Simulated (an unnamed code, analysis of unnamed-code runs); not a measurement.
# Charge state +2 of Al_i (6-fold void) in AlH3 (R-3c), part 2 of 2

Aim: the structure, spin and electronic states of Al_i (6-fold void) in AlH3 (R-3c) with charge +2. The model is a cell of 64 host atoms with 1 Al put in.

unnamed code; plane-wave PAW DFT, r2SCAN; relaxation and single points of a defect supercell at fixed charge in a uniform background.

So far: Set-up; Relaxation, r2SCAN.

## Step 2: Relaxation, r2SCAN (continued)

Level of this step: plane-wave PAW DFT, r2SCAN; relaxation of all atoms of a defect supercell at fixed charge in a uniform background; PAW set soft_1 (unnamed code).

Step by step:

| step | energy less that of the first step (eV) | largest force component (eV/Å) |
| --- | --- | --- |
| 1 | 0.0000 | 7.7914 |
| 2 | -3.6398 | 2.4057 |
| 3 | -4.1768 | 0.4207 |
| 4 | -4.3615 | 0.1286 |
| 5 | -4.3662 | 0.0309 |
| 6 | -4.3665 | 0.0054 |

The atoms that moved most (Å, from the sites as typed, ahead of the random displacement, the mean shift of all atoms taken out):

| atom | dx | dy | dz | length |
| --- | --- | --- | --- | --- |
| Al2 | 0.000 | 0.000 | -0.404 | 0.404 |
| Al17 | 0.211 | -0.084 | -0.030 | 0.229 |
| Al33 | -0.178 | -0.141 | -0.031 | 0.229 |
| Al9 | -0.033 | 0.224 | -0.031 | 0.228 |
| H47 | -0.121 | -0.101 | -0.058 | 0.167 |
| H53 | 0.147 | -0.054 | -0.057 | 0.167 |
| H30 | -0.027 | 0.155 | -0.058 | 0.167 |
| H40 | -0.135 | -0.066 | -0.049 | 0.158 |

The largest force component ends at 0.0054 eV/Å, within the tolerance of 0.01 eV/Å. The energy fell by 4.37 eV, counted from the randomly displaced start.

Neighbours of Al65 at the end:

| atom | distance (Å) |
| --- | --- |
| H22 | 1.703 |
| H15 | 1.704 |
| H37 | 1.704 |
| H19 | 1.755 |
| H36 | 1.755 |
| H16 | 1.755 |
| Al2 | 2.568 |
| Al9 | 2.792 |
| Al33 | 2.792 |
| Al17 | 2.793 |

## Step 3: Single point

The relaxed structure is kept and the sampling changed to a 2×2×2 shifted mesh. This run also reports how far each state near the gap is spread, and the spin density at the nuclei.

The sampling is now a 2×2×2 shifted mesh.

Input file qp2_M1.point/input.yaml:

```yaml
crystal:
  checkpoint: "../qp2_M1.relax_smeared.run"
  host: checkpoint
total_charge: 2
basis:
  ecutwfc: 500
  xc_grid: 2
hamiltonian:
  xc: r2scan
  pseudopotentials: { kind: paw, paw: { folder: soft_1 } }
kpoints:
  mp_grid: { grid: [2, 2, 2], shift: [0.5, 0.5, 0.5] }
magnetization:
  spin_polarized: true
  initial_magnetization: 1
  spin_locking: { lock_magnetization: hard }
scf:
  occupations: { method: fermi_dirac, width: 0.01 }
  max_iter: 60
output:
  forces: true
  eigenvalues: true
  charged_corrections:
    epsilon: [5.03, 5.03, 5.22]
    static_epsilon: [11.55, 11.55, 14.49]
    defect_position: [0.090567, 0.090567, 0.090567]
  eigenstates: { localisation: true }
  populations: true
  efg: {}
  band_densities: [{ bands: [v1, v1] }, { bands: [c1, c1] }]
  write_density: true
  write_potential: true
  volumetric_format: npy
  elf: true
checkpoint:
  read: "../qp2_M1.relax_smeared.run"
  write: "../qp2_M1.point.run"
  compress: false
  write_wavefunctions: false
  write_every: 100000
```

The run is started by

```sh
> dft run input.yaml --threads 4 --pin off --max-ram 7536MiB --backend cpu --events-out ev --progress --plain --runs-dir out
```

Numbers of over 12 decimals in the logs are rounded to 6 here.

Output:

```text
[...]
crystal.checkpoint: the structure is that of <dir>, a `relax` run, at its step 6: its result, under r2scan at a charge of 2 e; 65 atoms read, 0 with a starting moment; crystal.structure_sha256 for this input is
[...]
Crystal: 65 atoms, lattice volume = 533.133 Å³
Basis set: ecut = 500 eV, 13517 PW (Γ), exchange–correlation on 144×144×144 points (8 copies of the dense FFT grid, shifted against one another)
Bands: 114, of which v1, the nominal top of the filled ones, is band 49 counted from 1 (48 counted from 0)
Symmetry: 1 space group operations
[...]
k-points: 4 of 8 (time reversal used)
[...]
Stability of the state it starts from, as read at its close in the collinear treatment: not read, because the mixer in use, unlike msr1, does not test its closes by its own steps (another_mixer); its run was given moments
Starting moments: Σ|m| = 1 μB on 65 of 65 sites; this step starts from the density that it was given
[...]
SCF iter  11: F=-9961.940579 eV  HF=-9961.940579 eV  |F-HF|=6.55e-11  |Δ(HF+E_count)|=   6.87e-9  Δρ=2.50e-7 (↑2.50e-7 ↓2.39e-7)  dr2=7.57e-10  dr2_τ=1.01e-11  dr2_m=3.67e-11  M=1.000 μB ∫|m|=1.111 μB  ethr=9.52e-12  ⟨swp⟩=6.0  Hψ=2832  notcnv=0
SCF 1 converged in 11 iterations: F = -9961.940579 eV  dr2 = 7.57e-10
[...]
this state was not tested for a lower state beside it, because the mixer in use, unlike msr1, does not test its closes by its own steps (another_mixer; see scf.mixing.algorithm and scf.lower_state_search)
SCF converged after 11 iterations
Magnetization: 1.0000 μB (49.0000 up, 48.0000 down)
Absolute magnetization: 1.1127 μB (∫|ρ↑−ρ↓|, with the PAW one-centre terms)
[...]
Per-site moments (μB) at R_I (Å): [(0.011738, 0.706943), (0.022949, 0.676054), (0.0021159, 0.702411), [... 62 left out ...]
Free energy (F): -9961.940579 eV
[...]
Internal energy: -9961.940579 eV  (E = F + TS)
E sigma→0 (E₀):  -9961.940579 eV
Fermi energy:    4.804732 (↑ 5.040538, ↓ 2.977823) eV
[...]
--- Forces (eV/Å), atoms counted from 1 ---
  atom   1  Al    -0.00019098     0.00010219    -0.01447570
  atom   2  Al     0.00060441    -0.00025943     0.07696311
  [... 6 atoms left out ...]
  atom   9  Al    -0.03040612    -0.11447706    -0.04838308
  [... 5 atoms left out ...]
  atom  15  H      0.06693359     0.05771679     0.04448416
  atom  16  H      0.06587529     0.09670899     0.04050695
  atom  17  Al    -0.08580411     0.08481090    -0.05009043
  [... 1 atom left out ...]
  atom  19  H      0.05182685    -0.10560700     0.03982058
  [... 2 atoms left out ...]
  atom  22  H      0.01767591    -0.08714978     0.04512404
  [... 13 atoms left out ...]
  atom  36  H     -0.11627292     0.00845796     0.04000985
  atom  37  H     -0.08298493     0.02869894     0.04531265
  [... 27 atoms left out ...]
  atom  65  Al    -0.00087803     0.00028033    -0.25233169
  max |Σ_I F_I| component: 2.07e-4 eV/Å
--- PAW observables at the nuclei: V_zz in 10²¹ V/m², potentials from the cell's mean, atoms counted from 1 ---
  [... 2 lines on atoms farther from the defect left out ...]
  atom   2  Al V_zz =    +1.131836   η = 0.0005   by run symmetry: allowed
            electrostatic potential = -1223.558560 V   contact ρ = 10110.924238 e/Å³   contact ρ_s (e/Å³): all electrons +3.469361, valence +3.406966
  [... 12 lines on atoms farther from the defect left out ...]
  atom   9  Al V_zz =    -1.477792   η = 0.4918   by run symmetry: allowed
[...]
atom  15  H  V_zz =    -0.748023   η = 0.8815   by run symmetry: allowed
[...]
atom  16  H  V_zz =    -0.557040   η = 0.4557   by run symmetry: allowed
[...]
atom  17  Al V_zz =    -1.478275   η = 0.4939   by run symmetry: allowed
[...]
atom  19  H  V_zz =    -0.557187   η = 0.4561   by run symmetry: allowed
[...]
atom  22  H  V_zz =    -0.748271   η = 0.8831   by run symmetry: allowed
[...]
atom  36  H  V_zz =    -0.557165   η = 0.4565   by run symmetry: allowed
[...]
atom  37  H  V_zz =    -0.748245   η = 0.8810   by run symmetry: allowed
[...]
atom  65  Al V_zz =    +0.163014   η = 0.0146   by run symmetry: allowed
[...]
F Makov-Payne    = n/a  (the rows are of the electrons' constant alone; dft place-levels tells what screens the charge)
[...]
--- Band table (eV; the first three rows and the last of 8) ---
[...]
[... further k-points left out ...]
--- Löwdin populations: 65 sites ---
  site symbol       q [e]    m [muB]
     0     Al      2.1943     0.0624
     1     Al      2.1955     0.2047
  [... 6 atoms left out ...]
     8     Al      2.1864     0.0959
  [... 5 atoms left out ...]
    14      H      1.2180    -0.0026
    15      H      1.1770    -0.0113
    16     Al      2.1862     0.0959
  [... 1 atom left out ...]
    18      H      1.1770    -0.0113
  [... 2 atoms left out ...]
    21      H      1.2181    -0.0026
  [... 13 atoms left out ...]
    35      H      1.1770    -0.0113
    36      H      1.2181    -0.0026
  [... 27 atoms left out ...]
    64     Al      2.2368     0.0048
  spilling = 0.009718 (of n_electrons = 97.000000)
--- Band densities, each state counted as filled ---
  window                                       electrons  max residual (eV)  cut levels
  bands: [v1, v1]                    1.000000 + 1.000000             3.6e-4           0
  bands: [c1, c1]                    1.000000 + 1.000000             2.9e-4           0
```

Wall time 83 s (4 threads of Arm Neoverse V1, shared host); peak memory 2.2 GiB.

In the SCF lines HF is the Harris–Foulkes energy and dr2 the Hartree energy of the density residual, in eV; the loop may stop once dr2 is under the threshold and the program's other checks hold. Hψ counts applications of the Hamiltonian.

Under r2SCAN at a 2×2×2 shifted mesh the largest force component on this structure is 0.25 eV/Å, so it isn't at rest in these settings.

From eigenstates.tsv, first k-point; energies on the run's zero. The participation number counts the atoms that a state is spread over, of 65; bands count from 0.

| spin | band | energy (eV) | occupation | participation | largest share on | share |
| --- | --- | --- | --- | --- | --- | --- |
| down | 42 | 0.574 | 1.00 | 37.3 | H52 | 0.05 |
| down | 43 | 0.627 | 1.00 | 34.2 | H59 | 0.05 |
| down | 44 | 0.691 | 1.00 | 38.4 | H12 | 0.05 |
| down | 45 | 0.695 | 1.00 | 26.6 | H46 | 0.07 |
| down | 46 | 1.174 | 1.00 | 33.7 | H60 | 0.05 |
| down | 47 | 1.181 | 1.00 | 33.6 | H7 | 0.05 |
| down | 48 | 4.755 | 0.00 | 45.0 | Al2 | 0.05 |
| down | 49 | 5.281 | 0.00 | 47.5 | Al65 | 0.06 |
| down | 50 | 5.582 | 0.00 | 58.9 | H15 | 0.03 |
| down | 51 | 5.709 | 0.00 | 59.4 | H21 | 0.03 |
| down | 52 | 5.868 | 0.00 | 52.5 | Al65 | 0.04 |
| up | 43 | 0.610 | 1.00 | 35.1 | H59 | 0.05 |
| up | 44 | 0.672 | 1.00 | 38.2 | H12 | 0.04 |
| up | 45 | 0.674 | 1.00 | 26.5 | H46 | 0.07 |
| up | 46 | 1.158 | 1.00 | 33.7 | H60 | 0.06 |
| up | 47 | 1.163 | 1.00 | 33.6 | H7 | 0.05 |
| up | 48 | 4.416 | 1.00 | 38.3 | Al2 | 0.07 |
| up | 49 | 5.216 | 0.00 | 48.3 | Al65 | 0.05 |
| up | 50 | 5.453 | 0.00 | 57.3 | H15 | 0.03 |
| up | 51 | 5.625 | 0.00 | 58.2 | H21 | 0.03 |
| up | 52 | 5.714 | 0.00 | 52.5 | Al65 | 0.04 |
| up | 53 | 6.357 | 0.00 | 52.1 | H37 | 0.03 |

Löwdin populations of the atoms near the centre, and their excess over far atoms of the same element, which can also hold differences between inequivalent host sites (the log counts sites from 0):

| atom | distance from the centre (Å) | electrons | excess |
| --- | --- | --- | --- |
| Al65 | 0.03 | 2.237 | 0.061 |
| H22 | 1.72 | 1.218 | -0.016 |
| H15 | 1.72 | 1.218 | -0.016 |
| H37 | 1.72 | 1.218 | -0.016 |
| H19 | 1.73 | 1.177 | -0.057 |
| H36 | 1.73 | 1.177 | -0.057 |
| H16 | 1.73 | 1.177 | -0.057 |
| Al2 | 2.53 | 2.195 | 0.020 |

The atoms' spheres hold 0.23 of the 1 μB, none over 0.03 μB.

Isotropic hyperfine couplings from the contact spin densities (Fermi contact term with core polarisation, no dipolar part), the largest:

| atom | isotope | distance from the centre (Å) | contact spin density (e/Å³) | A (MHz) |
| --- | --- | --- | --- | --- |
| Al2 | 27Al | 2.53 | 3.47 | 599.3 |
| Al17 | 27Al | 2.79 | 1.79 | 310.0 |
| Al9 | 27Al | 2.79 | 1.79 | 309.9 |
| Al33 | 27Al | 2.79 | 1.79 | 309.8 |
| Al1 | 27Al | 3.79 | 1.67 | 287.8 |
| Al34 | 27Al | 3.24 | 1.60 | 276.2 |
| Al10 | 27Al | 3.24 | 1.60 | 276.1 |
| Al18 | 27Al | 3.24 | 1.60 | 276.0 |
| Al57 | 27Al | 5.12 | 0.906 | 156.5 |
| Al42 | 27Al | 4.92 | 0.850 | 146.9 |

Spin density in the ac plane at fractional y = 0.091, through the centre, with atoms of H and Al within 0.45 Å of it.

Ten even steps from '0' (-0.95 × 1e-2 e/Å³) to '9' (4.72 × 1e-2 e/Å³), each cell a mean:
```
96311211134432211122112358
76311221123333211122211235
45311222111232221112221123
23211122211122221112222112
12211122221111111111222111
11111111221111111111122211
11111111111111111111111111
11111111111111111111111111
11111111122111111111111111
11111111222221111111222221
11111111222222111111223222
21111111222222111111123332
21111111222222211111113433
32111221112222211122111343
33211222111222211122221123
33211122221112211123332112
22221122222111111123454321
12221112332111111112345432
11122111222211111111223332
21122111111111111111110012
11112221111111111111110000
11111122222111111111122322
53111112333211111111123566
85211111344322111111113589
```
Columns run along a (9.4 Å), rows up along c (9.4 Å). Atoms in or near the plane, at fractional coordinates: H at (0.37, 0.19), H at (0.31, 0.45), H at (0.37, 0.70), H at (0.30, 0.95), H at (0.88, 0.18), H at (0.81, 0.44), H at (0.87, 0.70), H at (0.79, 0.95), Al at (0.09, 0.09).

Valence density in the ac plane at fractional y = 0.091, through the centre, with atoms of H and Al within 0.45 Å of it. It is the smooth field of the valence electrons, not physical close to the nuclei.

Values in units of 1e-1 e/Å³, 13 rows by 16 columns, each cell a mean:
```
2.9 3.6 2.3 2.2 5.9 7.2 2.7 1.6 2.5 2.7 1.3 1.3 5.6 7.9 3.3 1.7
1.6 2.4 2.0 1.3 1.5 2.3 1.7 1.2 1.7 2.6 2.0 1.1 1.7 3.2 2.7 1.5
0.9 1.0 0.8 0.9 1.7 1.9 1.0 0.6 0.8 1.0 1.0 1.1 1.9 2.3 1.3 0.8
0.5 0.6 0.5 0.6 2.5 7.7 4.7 0.9 0.4 0.5 0.4 0.6 2.5 8.1 5.0 1.0
0.5 0.3 0.3 0.3 1.0 4.9 6.8 2.2 0.5 0.2 0.2 0.3 1.0 4.4 6.5 2.2
1.0 0.4 0.3 0.7 1.4 1.7 2.3 2.0 0.9 0.4 0.3 0.6 1.2 1.6 2.2 1.9
2.1 1.6 0.7 1.2 5.0 6.6 2.7 1.6 2.1 1.5 0.7 1.1 3.9 5.5 2.6 1.4
2.3 3.2 1.9 1.1 2.9 7.0 4.2 1.9 2.3 2.8 1.6 1.0 2.6 6.3 4.0 1.9
1.3 1.7 1.5 1.1 1.3 1.8 1.7 1.1 1.1 1.5 1.3 1.0 1.2 1.8 1.7 1.2
1.4 1.4 0.9 0.8 2.2 3.9 2.0 0.7 0.6 0.7 0.6 0.6 1.6 3.3 2.3 1.2
1.4 1.5 1.2 0.7 1.7 7.3 7.4 1.7 0.4 0.3 0.3 0.3 1.2 6.0 9.1 3.3
1.7 0.6 1.0 1.5 1.2 2.2 4.2 2.5 0.7 0.3 0.3 0.5 0.8 1.8 4.6 4.0
2.6 1.7 1.3 3.2 4.9 3.1 1.8 1.7 1.5 0.8 0.5 1.4 3.5 2.8 1.9 2.3
```
Columns run along a (9.4 Å), rows up along c (9.4 Å). Atoms in or near the plane, at fractional coordinates: H at (0.37, 0.19), H at (0.31, 0.45), H at (0.37, 0.70), H at (0.30, 0.95), H at (0.88, 0.18), H at (0.81, 0.44), H at (0.87, 0.70), H at (0.79, 0.95), Al at (0.09, 0.09).

Electrostatic potential energy in the ac plane at fractional y = 0.091, through the centre, with atoms of H and Al within 0.45 Å of it. With pseudopotentials it is smooth inside the atoms' cores, unlike the true potential.

Ten even steps from '_' (-14 eV) to '@' (8 eV), each cell a mean:
```
++****==--==++..__==++..____--##%%@@@@##..__==..__..
::**##########**--==**==..__::++%%%%%%%%**::==--____
--++##%%%%%%%%%%%%##%%##++====**##%%%%%%%%####**==::
++**##%%%%%%%%%%%%%%%%%%%%######%%%%%%######%%%%##**
##%%%%@@@@@@%%####%%%%@@@@@@%%%%@@@@%%%%######%%%%%%
@@@@@@@@@@@@%%##**##%%@@@@@@@@@@@@@@@@%%##++**%%%%@@
@@@@@@@@@@@@@@%%--..**%%@@@@@@@@@@@@@@@@%%::..++%%@@
@@@@@@@@@@@@@@@@++__::%%@@@@@@@@@@@@@@@@@@**__::##@@
@@@@@@@@@@@@@@@@%%++==##@@@@@@@@@@@@@@@@@@%%**++##%%
%%@@@@@@@@@@@@@@%%##****%%@@@@@@@@@@@@@@@@##**==++**
++%%@@@@@@@@@@%%%%**==--++##%%@@@@@@@@@@%%##==....::
..++%%@@@@@@%%**++++::__..--##%%@@@@@@@@##**++..____
__--##%%@@@@%%--__----____..==##%%@@@@%%++..==--____
__::**%%@@@@%%**::::**::____--**%%%%%%%%##::--++--__
--==**%%%%%%%%%%######**==--==**%%%%%%##%%########++
######%%%%%%######%%%%%%########%%%%%%######%%%%%%%%
%%%%%%@@@@%%%%##**##%%@@@@%%%%%%@@@@%%######%%%%%%%%
####%%%%@@@@%%##****%%@@@@@@@@@@@@@@@@%%######%%%%##
----++##%%@@@@%%==::**%%@@@@@@@@@@@@@@@@%%++::++##++
______--**%%@@@@**__..%%@@@@@@@@@@@@@@@@@@**____==--
__++**..::##%%@@%%**==##%%@@@@@@@@@@@@@@@@%%++::==--
__++@@##__==##%%%%##****##%%@@@@@@@@@@@@@@%%######++
==..++##::..**######==--==**%%@@@@@@@@%%%%##********
**==..____..==--++**--____::**%%@@@@@@##++**++----++
```
Columns run along a (9.4 Å; values clipped at the 3rd and 97th percentile), rows up along c (9.4 Å). Atoms in or near the plane, at fractional coordinates: H at (0.37, 0.19), H at (0.31, 0.45), H at (0.37, 0.70), H at (0.30, 0.95), H at (0.88, 0.18), H at (0.81, 0.44), H at (0.87, 0.70), H at (0.79, 0.95), Al at (0.09, 0.09).

From the caveats of place-levels on the r2SCAN run of this state at a 2×2×2 shifted mesh, each cut to its opening words:

- charge +2 (1 μB): it parts from the run at its places by a charge that spreads by about 2.4 Å along one vector (1.3 Å or more is wide), by its potential at epsilon [5.03, 5.03, [...]
- charge +2 (1 μB): its alignment with the host at atomic sites is doubtful: the mean over the far sites moves by -0.0705 eV from their farther parts to their nearer, more than [...]
- charge +2 (1 μB): the host's ions (past the first shell or, of a walk that freed a part, those that it held) aren't shown at rest: they stand up to 0.229 Å off their sites, 1.03 [...]
- charge +2 (1 μB): its sublattices stand up to 0.0374 Å off the host's, which by the two runs' forces adds about +0.09 eV to its energy against the host's, and moves the band [...]
- charge +2 (1 μB): its moments are held at its close (magnetization.spin_locking), by a field of 0.049 eV a Bohr magneton, and its energy and levels are of the state that this [...]
- charge +2 (1 μB): flagged: stability check not made

## Step 4: Summary of results

```
charge                                                                 : +2
total moment                                                           : 1.00 μB, locked in the input
energy gained in the first finished relaxation of this state as set up : 4.37 eV, from the start as set up
largest displacement from the places given at the start                : 0.40 Å
neighbours of Al65                                                     : H 1.70, H 1.70, H 1.70, H 1.75, H 1.76, H 1.76 Å
states at the filling edge                                             : highest filled above lowest empty
```

What this shows: At charge +2 the cell relaxes by 4.37 eV from its start (a figure that depends in part on that start) in its first finished relaxation; after the last one (r2SCAN) atoms stand up to 0.40 Å from the places given at the start. place-levels (r2SCAN) holds charge +2 at 1 μB, and puts (+3/+2) at 2.80 eV above the valence top, with a gap of 3.05 eV. The energy fell by 4.367 eV from the randomly displaced start; against the sites as typed, Al2 ends farthest off, by 0.40 Å, once the mean shift is taken out. Against a neutral run at the same places, place-levels reads the difference in charge as wide (2.39 Å where it is widest against the cell, wide from 1.26 Å); the carrier so read can be that of either run. Under r2SCAN at a 2×2×2 shifted mesh, the highest filled level lies above the lowest empty one, over k-points or spin channels, under a smearing of 0.01 eV. Under r2SCAN the spin or a carrier reads as spread out; as far as it is, those hyperfine couplings shrink as the cell grows and aren't those of a centre alone. Keep in mind: the images are only 8.9 Å apart; r2SCAN makes the gap too small and tends to spread out bound carriers; force components of up to 0.25 eV/Å remain in a run at the final settings.

[Logs are printed without paths, hosts, clocks, repeated set-up lines and the standing remarks that a program may print on its own settings, such as how far it seeks lower states.]

[Hosts, paths, dates, database ids (printed as entryN), source tags and the programs' standing remarks are cut or masked in the printed files.]

[A defect's name tells the site on which it was built; relaxed atoms can leave that site.]

[For some hosts the program warned that the k-mesh of the response run may be too coarse for force constants and the static dielectric constant; such warnings are not shown here.]
